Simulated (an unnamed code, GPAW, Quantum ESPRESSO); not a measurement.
## Angle-resolved view of monolayer P

Wanted: the bands by layer, the work function or ionisation potential, and valence spectra of monolayer P.

Main program and level: unnamed code, Quantum ESPRESSO 7.5 and GPAW 26.7.0; DFT, PBE, plane-wave PAW, default files, scalar-relativistic, in the first sound run; inputs show where later runs differ.

## 1. Starting point

The structure is orthorhombic, space group Cmce (No. 64). Conventional cell: a = 3.316 Å, b = 10.484 Å, c = 4.379 Å, α = 90.00°, β = 90.00°, γ = 90.00°. Nearest to P lie 3 P at 2.22 to 2.24 Å.

Coordinates:

```cif
data_structure
_symmetry_space_group_name_H-M 'P 1'
_symmetry_Int_Tables_number 1
_cell_length_a 5.4980
_cell_length_b 5.4980
_cell_length_c 4.3793
_cell_angle_alpha 90.000
_cell_angle_beta 90.000
_cell_angle_gamma 144.893
_cell_volume 76.13
loop_
_atom_site_label
_atom_site_type_symbol
_atom_site_fract_x
_atom_site_fract_y
_atom_site_fract_z
_atom_site_occupancy
P1 P 0.39838 0.60162 0.41932 1
P2 P 0.10162 0.89838 0.91932 1
P3 P 0.60162 0.39838 0.58068 1
P4 P 0.89838 0.10162 0.08068 1
```

## 2. The crystal that the slab is cut from

The crystal itself, as given and without relaxation, is the reference for what the surface changes.

Input file input.yaml:

```yaml
crystal:
  lattice:
    - [1.6582, -5.242, 0.0]
    - [1.6582, 5.242, 0.0]
    - [0.0, 0.0, 4.3793]
  atoms:
    - { symbol: P, position: [0.39838, 0.60162, 0.41932] }
    - { symbol: P, position: [0.10162, 0.89838, 0.91932] }
    - { symbol: P, position: [0.60162, 0.39838, 0.58068] }
    - { symbol: P, position: [0.89838, 0.10162, 0.08068] }
kpoints:
  mp_grid: { grid: [8, 8, 6] }
scf:
  occupations: { method: fermi_dirac, width: 0.02 }
  n_extra_bands: 12
hamiltonian:
  xc: pbe
  pseudopotentials: { kind: paw }
output:
  forces: true
  stress: true
  efg: { contact_densities: true }
  dos:
    projected: true
    de: 0.05
    e_range: [-30, 12]
    nscf_kmesh: { grid: [12, 12, 10] }
```

Run with:

```
$ dft run input.yaml --threads 4 --pin off --max-ram 12288MiB --backend cpu --events-out ev --progress --plain --runs-dir out
```

Numbers of over 12 decimals in the logs are rounded to 6 here.

Output:

```text
scf.n_extra_bands = 12 over 10 filled bands (N_el = 20.0): the run solves 22 bands
Engine: dft, x86_64-unknown-linux-gnu
Pseudopotentials: kind: paw
Pseudopotential: P, paw, valence charge 5, recommended cutoff 420 eV (normal), P.paw
Functional definition: PBE
  parameter kappa = 0.804
  parameter beta = 0.066725
  exchange = pbe_x(kappa = kappa, mu = beta*pi^2/3)
  correlation = pbe_c(beta = beta)
Crystal: 4 atoms, lattice volume = 76.132 Å³
Basis set: ecut = 420 eV, 1491 PW (Γ), exchange–correlation on 80×80×60 points (8 copies of the dense FFT grid, shifted against one another)
Bands: 22, of which v1, the nominal top of the filled ones, is band 10 counted from 1 (9 counted from 0)
Symmetry: 8 space group operations
Space group: Cmce (ITA 64), of the structure as read, at distance tolerance 4.2e-5 Å
k-points: 84 of 384
Non-local potential: P, projectors of the file, l = 0: 2, l = 1: 2, l = 2: 2
PAW form: soft (Blöchl's): semilocal exchange-correlation on the pseudo side does not see the compensation charge
PAW one-centre angular grid: P, 110 points (default); XC on 64 Gauss nodes
Initial density: superposition of atomic densities (neutral atoms: chi_scale 0, normalization atom), corrected by the library's trained network
Initial wavefunctions: pseudopotential atomic-orbital guess
Functional: x = pbe(κ = 0.804, μ = 0.219515), c = pbe(β = 0.066725)
SCF iter   1: F=—  HF=-3022.654576 eV  |F-HF|=—  |Δ(HF+E_count)|=         —  Δρ=2.06e-3  dr2=2.10e-3  ethr=1.77e-3  ⟨swp⟩=7.4  Hψ=12172  notcnv=0  defer=75
preconditioner: auto → none  [insulator: Δε(μ)=0.153 eV  Ē_g=12.264 eV  σ=0.020 eV  W_gap=0.96  n_scr=12 (ndim 8)  ℏωp=19.0 eV  f_vac=0.000  D(μ)=0.03/eV (n_scr^D=0)  ε∞_Penn≈3.4]
SCF iter   2: F=—  HF=-3022.654118 eV  |F-HF|=—  |Δ(HF+E_count)|=   4.58e-4  Δρ=1.04e-3  dr2=6.96e-4  ethr=1.05e-5  ⟨swp⟩=3.2  Hψ=4114  notcnv=0  defer=459
SCF iter   3: F=—  HF=-3022.654066 eV  |F-HF|=—  |Δ(HF+E_count)|=   5.19e-5  Δρ=4.57e-4  dr2=1.45e-4  ethr=3.48e-6  ⟨swp⟩=2.0  Hψ=1856  notcnv=0  defer=459
SCF iter   4: F=—  HF=-3022.654079 eV  |F-HF|=—  |Δ(HF+E_count)|=   1.25e-5  Δρ=1.44e-4  dr2=1.17e-5  ethr=7.27e-7  ⟨swp⟩=2.8  Hψ=2535  notcnv=0  defer=459
SCF iter   5: F=—  HF=-3022.654090 eV  |F-HF|=—  |Δ(HF+E_count)|=   1.13e-5  Δρ=5.07e-5  dr2=2.26e-6  ethr=5.84e-8  ⟨swp⟩=2.3  Hψ=2043  notcnv=0  defer=459
SCF iter   6: F=—  HF=-3022.654090 eV  |F-HF|=—  |Δ(HF+E_count)|=   1.64e-8  Δρ=1.57e-5  dr2=4.18e-7  ethr=1.13e-8  ⟨swp⟩=2.5  Hψ=2387  notcnv=0  defer=459
SCF iter   7: F=-3022.654090 eV  HF=-3022.654090 eV  |F-HF|=4.68e-8  |Δ(HF+E_count)|=   1.19e-7  Δρ=6.10e-6  dr2=5.84e-8  ethr=5.00e-10  ⟨swp⟩=11.1  Hψ=10454  notcnv=0
SCF 1 converged in 7 iterations: F = -3022.654090 eV  dr2 = 5.84e-8
  greatest PAW one-centre occupation: 0.811 electrons in one spin orbital (limit 2), on the P atom at site 3 (counted from 0), in its partial waves of l = 0
NSCF: frozen V_eff on 258 k-points
SCF converged after 7 iterations
Free energy (F): -3022.654090 eV
Harris-Foulkes:  -3022.654090 eV  (|F-HF|=4.68e-8)
Internal energy: -3022.654029 eV  (E = F + TS)
E sigma→0 (E₀):  -3022.654059 eV
Entropy (-TS):   -0.000061 eV (-0.015 meV/atom)
Fermi energy:    7.739588 eV
--- Per-component energies (eV) ---
  E_band       = 17.198662
  E_kinetic    = 280.566184
  E_local      = -276.799594  (includes V_loc(G=0)·N_el)
  E_nonlocal   = 135.695849
  E_hartree    = 75.086867
  E_xc         = -245.372787
  E_vxc        = -242.313789  (∫ρ·V_xc dr)
  E_paw        = -2277.327696  (= ΣΔE_a)
  E_vpaw       = -30.121480  (= ΣTr[D̂ρ^β])
  E_aug_tail   = 0.000013  (compensation charges beyond the density's cutoff)
  E_ewald      = -714.502864
  E_smearing   = -0.000061  (= −TS)
  E_closure    = -0.000000  (closes the sum)
  Σ components = -3022.654090   (vs F -3022.654090, Δ=0.00e0)
--- Forces (eV/Å), atoms counted from 1 ---
  atom   1  P      0.00000000     0.09548894     0.05436472
  atom   2  P      0.00000000    -0.09548894     0.05436472
  atom   3  P      0.00000000    -0.09548894    -0.05436472
  atom   4  P      0.00000000     0.09548894    -0.05436472
  max |Σ_I F_I| component: 6.94e-17 eV/Å
--- Stress (GPa, compression-positive) ---
        1.649756       0.000000       0.000000
        0.000000       2.717338       0.000000
        0.000000       0.000000       1.972057
  P = ⅓ Tr σ = 2.1131 GPa (21.131 kbar)
--- PAW observables at the nuclei: V_zz in 10²¹ V/m², potentials from the cell's mean, atoms counted from 1 ---
  atom   1  P  V_zz =    -7.559841   η = 0.0422   by run symmetry: allowed
            electrostatic potential = -1493.031941 V   contact ρ = 16026.602995 e/Å³
  atom   2  P  V_zz =    -7.559841   η = 0.0422   by run symmetry: allowed
            electrostatic potential = -1493.031941 V   contact ρ = 16026.602995 e/Å³
  atom   3  P  V_zz =    -7.559841   η = 0.0422   by run symmetry: allowed
            electrostatic potential = -1493.031941 V   contact ρ = 16026.602995 e/Å³
  atom   4  P  V_zz =    -7.559841   η = 0.0422   by run symmetry: allowed
            electrostatic potential = -1493.031941 V   contact ρ = 16026.602995 e/Å³
--- Band table (eV; the first three rows and the last of 84) ---
  k-point 0: bands = [... 6 lower, 3.5994, 4.8064, 5.0828, 6.2872, 8.3968, 8.7542, 9.5192, 10.6493, ... 8 higher]
  k-point 1: bands = [... 6 lower, 3.7166, 5.0367, 5.4009, 5.8419, 8.7702, 9.3046, 9.5221, 10.3404, ... 8 higher]
  k-point 2: bands = [... 6 lower, 4.0395, 4.8448, 4.8953, 6.9630, 8.7991, 9.1425, 10.0038, 10.9962, ... 8 higher]
  k-point 83: bands = [... 6 lower, 5.0625, 5.0625, 6.0168, 6.0168, 9.0341, 9.0341, 10.2300, 10.2300, ... 8 higher]
```

It took 10 s on 4 threads of Intel Xeon Platinum 8488C (Sapphire Rapids), shared host; peak memory 0.54 GiB.

Numbers from this step:

- free energy: -3022.6541 eV
- Fermi energy: 7.740 eV
- symmetry operations: 8
- pressure: 2.113 GPa
- gap on the k-mesh: 0.1562 eV
- zero of energy: valence-band maximum
- gap from the DOS mesh: 0.1 eV
- share of occupied states in no projected shell: 0.0157 of the occupied states in the window

This run's widths, added to any smearing of the DOS itself: Gaussian 0.35 eV, Lorentzian 0.2 eV. Intensity against binding energy, zero at the valence-band maximum; values in % of the maximum within 13 eV:

| binding energy (eV) | 21.2 eV | 150 eV | 1486.7 eV | 2984.3 eV | 9251.7 eV |
| --- | --- | --- | --- | --- | --- |
| -1 | 1.09 | 1.16 | 0.748 | 0.601 | 0.490 |
| 0 | 4.01 | 4.15 | 2.55 | 2.00 | 1.59 |
| 1 | 35.5 | 36.5 | 22.1 | 17.3 | 13.6 |
| 2 | 90.2 | 94.1 | 59.2 | 47.1 | 38.0 |
| 3 | 75.5 | 75.0 | 41.1 | 30.3 | 22.2 |
| 4 | 94.4 | 94.4 | 52.8 | 39.4 | 29.3 |
| 5 | 64.5 | 67.9 | 43.6 | 35.1 | 28.6 |
| 6 | 85.1 | 83.8 | 44.5 | 32.2 | 22.9 |
| 7 | 29.1 | 32.9 | 24.6 | 21.0 | 18.4 |
| 8 | 16.0 | 24.7 | 28.1 | 27.3 | 26.7 |
| 9 | 20.8 | 35.4 | 43.9 | 43.4 | 43.0 |
| 10 | 37.3 | 68.8 | 90.5 | 90.5 | 90.5 |
| 11 | 11.3 | 23.4 | 31.5 | 31.6 | 31.7 |
| 12 | - | 24.7 | 35.9 | 36.5 | 37.0 |
| 13 | - | 59.5 | 89.6 | 91.8 | 93.4 |
| 14 | - | 42.3 | 62.9 | 64.2 | 65.2 |
| 15 | - | 35.0 | 53.5 | 54.9 | 56.0 |
| 16 | - | 7.39 | 12.0 | 12.4 | 12.7 |
| 17 | - | 0.992 | 1.42 | 1.45 | 1.46 |

Recipe: projected DOS times atomic cross section and asymmetry factor (unpolarised light, 90° from the beam), occupied states only, a Lorentzian width of 0.2 eV growing by 0 eV per eV of binding energy, and a resolution of 0.35 eV. Curves are cut 10 eV under the photon energy, above any shell that the free atom's threshold puts out of reach, or at the lower edge of the window: 11.2 eV at 21.2 eV, 17.4 eV at 150 eV, 17.4 eV at 1486.7 eV, 17.4 eV at 2984.3 eV and 17.4 eV at 9251.7 eV. Matrix elements of the solid and inelastic losses aren't modelled, nor non-dipole terms, which matter above 3 keV.

How the area divides among the shells (%):

| shell | 21.2 eV | 150 eV | 1486.7 eV | 2984.3 eV | 9251.7 eV |
| --- | --- | --- | --- | --- | --- |
| P 3s | 5.6 | 35.2 | 73.3 | 84.5 | 94.5 |
| P 3p | 94.4 | 64.8 | 26.7 | 15.5 | 5.5 |

## 3. Relaxation

The cut or typed positions aren't at rest, and spectra shift with geometry, so the relaxation comes first. A dispersion term is on.

The cell differs from the one that the last finished run ended in (a 5.498 → 4.379 Å, b 5.498 → 3.316 Å, c 4.379 → 17.131 Å, γ 144.9 → 90.0°).

Input file input.yaml:

```yaml
crystal:
  lattice:
    - [4.3793, 0.0, 0.0]
    - [0.0, 3.3164, 0.0]
    - [0.0, 0.0, 17.13076816]
  atoms:
    - { symbol: P, position: [0.41932, 0.0, 0.562191261] }
    - { symbol: P, position: [0.08068, 0.5, 0.562191261] }
    - { symbol: P, position: [0.91932, 0.5, 0.437808739] }
    - { symbol: P, position: [0.58068, 0.0, 0.437808739] }
kpoints:
  mp_grid: { grid: [6, 6, 1] }
scf:
  occupations: { method: fermi_dirac, width: 0.02 }
  n_extra_bands: 8
hamiltonian:
  xc: pbe
  pseudopotentials: { kind: paw }
  dispersion: d3bj
output:
  forces: true
  write_potential: true
  volumetric_format: []
relax:
  f_tol: 0.03
  max_steps: 45
  cell: { fix: [c, alpha, beta] }
```

Output:

```text
[...]
Crystal: 4 atoms, lattice volume = 248.799 Å³
Basis set: ecut = 420 eV, 4905 PW (Γ), exchange–correlation on 60×48×240 points (8 copies of the dense FFT grid, shifted against one another)
Bands: 18, of which v1, the nominal top of the filled ones, is band 10 counted from 1 (9 counted from 0)
Symmetry: 8 space group operations
[...]
k-points: 16 of 36
[...]
SCF iter   1: F=—  HF=-3023.613261 eV  |F-HF|=—  |Δ(HF+E_count)|=         —  Δρ=1.54e-3  dr2=7.16e-3  ethr=1.77e-3  ⟨swp⟩=11.0  Hψ=2514  notcnv=0
[...]
SCF iter   6: F=-3023.612946 eV  HF=-3023.612946 eV  |F-HF|=4.82e-10  |Δ(HF+E_count)|=   3.70e-7  Δρ=8.49e-7  dr2=2.31e-9  ethr=5.00e-10  ⟨swp⟩=11.0  Hψ=1820  notcnv=0
SCF 1 converged in 6 iterations: F = -3023.612946 eV  dr2 = 2.31e-9
[...]
relax step   1: F+E_penalty+E_count = -3023.61294560 eV  Δ(F+E_penalty+E_count) = +0.000e0 eV  max|allowed force component| = 2.653e-2 eV/Å  Δτ_max = 0.0000 Å  P = -0.037 GPa  Ω = 248.799 Å³  fix = [c, alpha, beta]  reactions: c -0.079 GPa  (6 SCF iters, dr2 threshold 1.00e-7 eV, accepted)
Crystal: 4 atoms, lattice volume = 249.027 Å³
Basis set: ecut = 420 eV, 4909 PW (Γ), exchange–correlation on 60×48×240 points (8 copies of the dense FFT grid, shifted against one another)
[...]
iter 1 solved again at ethr=3.21e-7 eV; its pass at ethr=3.10e-3 eV (dr2=6.42e-5 eV) is discarded
[...]
SCF iter   5: F=-3023.613525 eV  HF=-3023.613525 eV  |F-HF|=7.11e-10  |Δ(HF+E_count)|=   2.62e-9  Δρ=6.63e-7  dr2=1.00e-9  ethr=1.38e-10  ⟨swp⟩=10.0  Hψ=1680  notcnv=0
SCF 2 converged in 5 iterations: F = -3023.613525 eV  dr2 = 1.00e-9
relax step   2: F+E_penalty+E_count = -3023.61352501 eV  Δ(F+E_penalty+E_count) = -5.794e-4 eV  max|allowed force component| = 2.313e-2 eV/Å  Δτ_max = 0.0016 Å  P = -0.008 GPa  Ω = 249.027 Å³  energy of the carried Pulay correction = -8.788e-6 eV  fix = [c, alpha, beta]  reactions: c -0.029 GPa  (5 SCF iters, dr2 threshold 2.76e-8 eV, accepted)
Crystal: 4 atoms, lattice volume = 250.386 Å³
Basis set: ecut = 420 eV, 4949 PW (Γ), exchange–correlation on 60×48×240 points (8 copies of the dense FFT grid, shifted against one another)
[...]
SCF iter   7: F=-3023.613854 eV  HF=-3023.613854 eV  |F-HF|=2.27e-12  |Δ(HF+E_count)|=  5.55e-11  Δρ=2.38e-8  dr2=1.34e-12  ethr=1.00e-12  ⟨swp⟩=7.7  Hψ=1310  notcnv=0
SCF 3 converged in 7 iterations: F = -3023.613854 eV  dr2 = 1.34e-12
relax step   3: F+E_penalty+E_count = -3023.61385368 eV  Δ(F+E_penalty+E_count) = -3.287e-4 eV  max|allowed force component| = 2.160e-2 eV/Å  Δτ_max = 0.0066 Å  P = +0.009 GPa  Ω = 250.386 Å³  energy of the carried Pulay correction = -6.517e-5 eV  fix = [c, alpha, beta]  reactions: c +0.052 GPa  (7 SCF iters, accepted)
[...]
SCF iter   1: F=—  HF=-3023.613921 eV  |F-HF|=—  |Δ(HF+E_count)|=         —  Δρ=6.14e-6  dr2=9.24e-9  ethr=3.71e-6  ⟨swp⟩=3.2  Hψ=3369  notcnv=0
eigensolver tolerance schedule: the retry pair's looser diagonalisation over-reported the residual by 80256.03 of it (diagonalisation noise at an unbounded share of the residual, at the tolerance the schedule requests for it); recorded, not acted on — ethr = c·dr2/N_el stays at c = 1.0e-1
[...]
SCF iter   2: F=—  HF=-3023.613943 eV  |F-HF|=—  |Δ(HF+E_count)|=   2.16e-5  Δρ=3.11e-6  dr2=2.39e-9  ethr=4.62e-11  ⟨swp⟩=4.9  Hψ=829  notcnv=0
[...]
SCF iter   4: F=-3023.613944 eV  HF=-3023.613944 eV  |F-HF|=3.55e-10  |Δ(HF+E_count)|=   2.51e-7  Δρ=9.07e-8  dr2=1.11e-11  ethr=1.00e-12  ⟨swp⟩=13.1  Hψ=2004  notcnv=0
SCF 4 converged in 4 iterations: F = -3023.613944 eV  dr2 = 1.11e-11
relax step   4: F+E_penalty+E_count = -3023.61394445 eV  Δ(F+E_penalty+E_count) = -9.077e-5 eV  max|allowed force component| = 2.158e-2 eV/Å  Δτ_max = 0.0000 Å  P = +0.009 GPa  Ω = 250.386 Å³  fix = [c, alpha, beta]  reactions: c +0.053 GPa  stress off target by 3.04e-2 GPa on what of the cell is left free  SCF on the basis re-selected at this cell (its energy is not comparable with the rows above)  (4 SCF iters)
basis re-selected at this cell: Δ(F+E_penalty+E_count) = -9.077e-5 eV, ΔP = +0.001 GPa vs the last step (what re-selecting the basis moved, of the pressure what is left beyond the Pulay correction that the steps carried, after the strain that the cell walked since its last selection, with what the two solves' SCF thresholds leave and, on support functions, any second-order correction that the steps lacked; it is no m [...]
WARN: The output density's exchange-correlation potential varies sharply where the density is thin. Do not read a vacuum level from v_tot or v_xc, or from such a field of the output density. On a cell that repeats whose density bears no net charge and no dipole along the vacuum's axis use v_es (v_loc + v_h of the components); under efield.dipole_correction with no amplitude use v_es + v_field, which holds any externa [...]
SCF converged after 4 iterations
Free energy (F): -3023.613944 eV
[...]
Internal energy: -3023.613944 eV  (E = F + TS)
E sigma→0 (E₀):  -3023.613944 eV
Fermi energy:    -0.874379 eV
[...]
--- Forces (eV/Å), atoms counted from 1 ---
  atom   1  P     -0.00204456     0.00000000     0.02158214
  atom   2  P      0.00204456    -0.00000000     0.02158214
  atom   3  P     -0.00204456     0.00000000    -0.02158214
  atom   4  P      0.00204456    -0.00000000    -0.02158214
  max |Σ_I F_I| component: 4.34e-19 eV/Å
--- Stress (GPa, compression-positive) ---
        0.005953      -0.000000       0.000000
       -0.000000      -0.030431       0.000000
        0.000000       0.000000       0.052819
  P = ⅓ Tr σ = 0.0094 GPa (0.094 kbar)
--- Band table (eV; the first three rows and the last of 16) ---
  k-point 0: bands = [... 6 lower, -4.7870, -3.1177, -3.0677, -1.2449, -0.5038, 0.2457, 1.4009, 2.1691, ... 4 higher]
  k-point 1: bands = [... 6 lower, -5.6629, -4.0963, -2.9804, -1.3995, -0.1876, 0.7787, 2.4930, 2.8734, ... 4 higher]
  k-point 2: bands = [... 6 lower, -4.8595, -4.0231, -3.1199, -2.2457, -0.2732, 0.6691, 0.9182, 1.4362, ... 4 higher]
  k-point 15: bands = [... 6 lower, -6.1394, -6.1394, -2.5682, -2.5682, 1.1569, 1.1569, 3.0412, 3.0412, ... 4 higher]
--- Relaxed structure (3 steps of the walk, 3 accepted, 1 SCFs on fresh bases) ---
  F+E_penalty+E_count = -3023.61394445 eV   max|allowed force component| = 2.158e-2 eV/Å   (the final SCF, on the basis selected at the relaxed cell)
  cell:  # Å, volume = 250.3857 Å³
    - [4.421104, 0.0, 0.0]
    - [0.0, 3.305993, 0.0]
    - [0.0, 0.0, 17.13076816]
  atoms:
    - { symbol: P, position: [0.417908, 0.0, 0.561893] }
    - { symbol: P, position: [0.082092, 0.500000, 0.561893] }
    - { symbol: P, position: [0.917908, 0.500000, 0.438107] }
    - { symbol: P, position: [0.582092, 0.0, 0.438107] }
```

Wall time 3.8 s (4 threads); peak memory 0.61 GiB; 13 s of CPU time.

Relaxation path:

| step | energy less that of the first step (eV) | largest force component (eV/Å) | pressure (GPa) | volume (Å³) |
| --- | --- | --- | --- | --- |
| 1 | 0.0000 | 0.0265 | -0.04 | 248.80 |
| 2 | -0.0006 | 0.0231 | -0.01 | 249.03 |
| 3 | -0.0009 | 0.0216 | 0.01 | 250.39 |
| 4* | -0.0010 | 0.0216 | 0.01 | 250.39 |

Relaxation steps marked * repeat the geometry before them on a plane-wave basis chosen anew for their cell, so energy and pressure can jump there.

The run keeps the 8 symmetry operations that it works with, so distortions that break them were not tested.

| cell as run | before | after | change |
| --- | --- | --- | --- |
| a (Å) | 4.379 | 4.421 | +1.0 % |
| b (Å) | 3.316 | 3.306 | -0.3 % |

The relaxed structure:

```cif
data_structure
_symmetry_space_group_name_H-M 'P 1'
_symmetry_Int_Tables_number 1
_cell_length_a 4.4211
_cell_length_b 3.3060
_cell_length_c 17.1308
_cell_angle_alpha 90.000
_cell_angle_beta 90.000
_cell_angle_gamma 90.000
_cell_volume 250.39
loop_
_atom_site_label
_atom_site_type_symbol
_atom_site_fract_x
_atom_site_fract_y
_atom_site_fract_z
_atom_site_occupancy
P1 P 0.41791 0.00000 0.56189 1
P2 P 0.08209 0.50000 0.56189 1
P3 P 0.91791 0.50000 0.43811 1
P4 P 0.58209 0.00000 0.43811 1
```

A gap read on the k-mesh alone can miss the band edges.

Numbers from this step:

* free energy: -3023.6139 eV
* Fermi energy: -0.8744 eV
* pressure: 0.009447 GPa
* gap on the k-mesh: 0.7411 eV
* ionisation potential, upper face: 4.904 eV
* upper vacuum level less the lowest empty level (Kohn–Sham affinity): 4.163 eV
* ionisation potential, lower face: 4.904 eV

The relaxation ends with a largest force component of 0.022 eV/Å.

(Continued in part 2 of 7.)

[Logs are printed without paths, hosts, clocks, repeated set-up lines and the standing remarks that a program may print on its own settings, such as how far it seeks lower states.]

[Hosts, paths, dates, database ids (printed as entryN), source tags and the programs' standing remarks are cut or masked in the printed files.]

[Maps of the electrostatic potential energy from the unnamed code leave out the sawtooth potential of an applied field or a dipole correction, so their vacuum need not be flat; work functions include it.]
